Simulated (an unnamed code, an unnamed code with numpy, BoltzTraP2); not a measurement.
# CaO: |S| of electrons against n = N_ionised, fitted and tested on a withheld row

System: CaO, 2 Ca and 2 O in the cell, space group P6_3/mmc. Cell as run: a = 3.909, b = 3.909, c = 4.683 Å, angles 90.0, 90.0, 120.0°, 4 atoms. From the study “What limits the mobility in CaO”.

Method: DFT LDA, scalar-relativistic, plane waves, PAW (unnamed code). Settings shared by all rows: cutoff 420 eV. The relaxation-time mobilities include in-scattering, computed again from the inputs after a first pass without it. The continuum model cannot tell whether a carrier traps itself on a few atoms, as holes do in many halides and oxides. Two models stand side by side: the polaron model dresses the carrier and counts polar modes alone, while the relaxation-time model keeps the bare mass and adds acoustic and impurity scattering, so their mobilities need not agree. Hellwarth's formula also reads low where kT is well under the phonon energy, by about 3kT/2ħω. These are closed-form models on parabolic, isotropic bands, good for trends.

Parabolic valleys; elastic rates added, polar scattering with in-scattering (Rode's ladder).

Computed values, one withheld:

```tsv
n = N_ionised (cm⁻³)	|S| of electrons (μV/K)
1.000e15	933
1.000e16	?
1.000e17	541
1.000e18	351
1.000e19	166
1.000e20	55
```

Q: Choose a law, fit it, and give the withheld |S| of electrons (n = N_ionised = 1.000e16 cm⁻³).

**Law.** For a non-degenerate semiconductor the Seebeck coefficient moves by (k/e) ln 10 = 198 μV/K for each decade of carriers, a straight line in log10 n. Only rows with |S| over 200 μV/K (a picked bound, near the onset of degeneracy) and past any maximum of |S| are used. In symbols, S = c0 + c1 log10 n, with |S| of electrons in μV/K.

**Fit.** Least squares on 3 rows: the means are 16.6667 for log10 n and 608.333 for the value; the sums about the means are Sxx = 4.66667 and Sxy = -906.667. So c1 = Sxy/Sxx = -194.29 and c0 = 608.333 − c1 × 16.6667 = 3846.43.

```tsv
n = N_ionised (cm⁻³)	log10 n	computed	fit	computed − fit
1.000e15	15	933	932.1	0.9
1.000e17	17	541	543.5	-2.5
1.000e18	18	351	349.2	1.8
```

The slope is -194 μV/K a decade, 98 % of the non-degenerate 198.

**Prediction.** At n = N_ionised = 1.000e16 cm⁻³, log10 n = 16, so the law predicts 737.8 μV/K. The computed value is 735 μV/K, 2.8 below the prediction (0.4 % of it). The row lies between fitted rows, so this is an interpolation.

Wall times in the study that this comes from, which may hold more runs than are used here (LDA, CaO, 4 atoms), all on 2 threads of Arm Neoverse V2, shared host:

| program | run | k-mesh | cutoff | dense mesh | runs | wall time |
| --- | --- | --- | --- | --- | --- | --- |
| unnamed code | SCF | 6×6×4 | 420 eV | – | 2 | 0.7 to 5.5 s each |
| unnamed code | cell relaxation | 9×9×6 | 420 eV | – | 2 | 4.5 to 10 s each |
| unnamed code | SCF, dense-mesh levels and bands, from a saved state | 9×9×6 | 420 eV | 18×18×12 | 1 | 7.2 s |
| unnamed code | SCF and states at listed k-points, from a saved state | 9×9×6 | 420 eV | – | 1 | 5.5 s |
| BoltzTraP2 | BoltzTraP2 interpolation and integration | – | – | 18×18×12 | 1 | 4.4 s |
| unnamed code | SCF and states at listed k-points | 6×6×4 | 420 eV | – | 4 | 1.1 s each |
| unnamed code | relaxation of atoms and states at listed k-points | 6×6×4 | 420 eV | – | 2 | 4.8 to 5.4 s each |
| unnamed code | DFPT phonons | 9×9×6 | 420 eV | – | 1 | 74 s |

[Launcher and loader lines and one remark on files are left out of these logs.]

[Logs are printed without paths, hosts, clocks, repeated set-up lines and the standing remarks that a program may print on its own settings, such as how far it seeks lower states.]

[Hosts, paths, dates, database ids (printed as entryN), source tags and the programs' standing remarks are cut or masked in the printed files.]
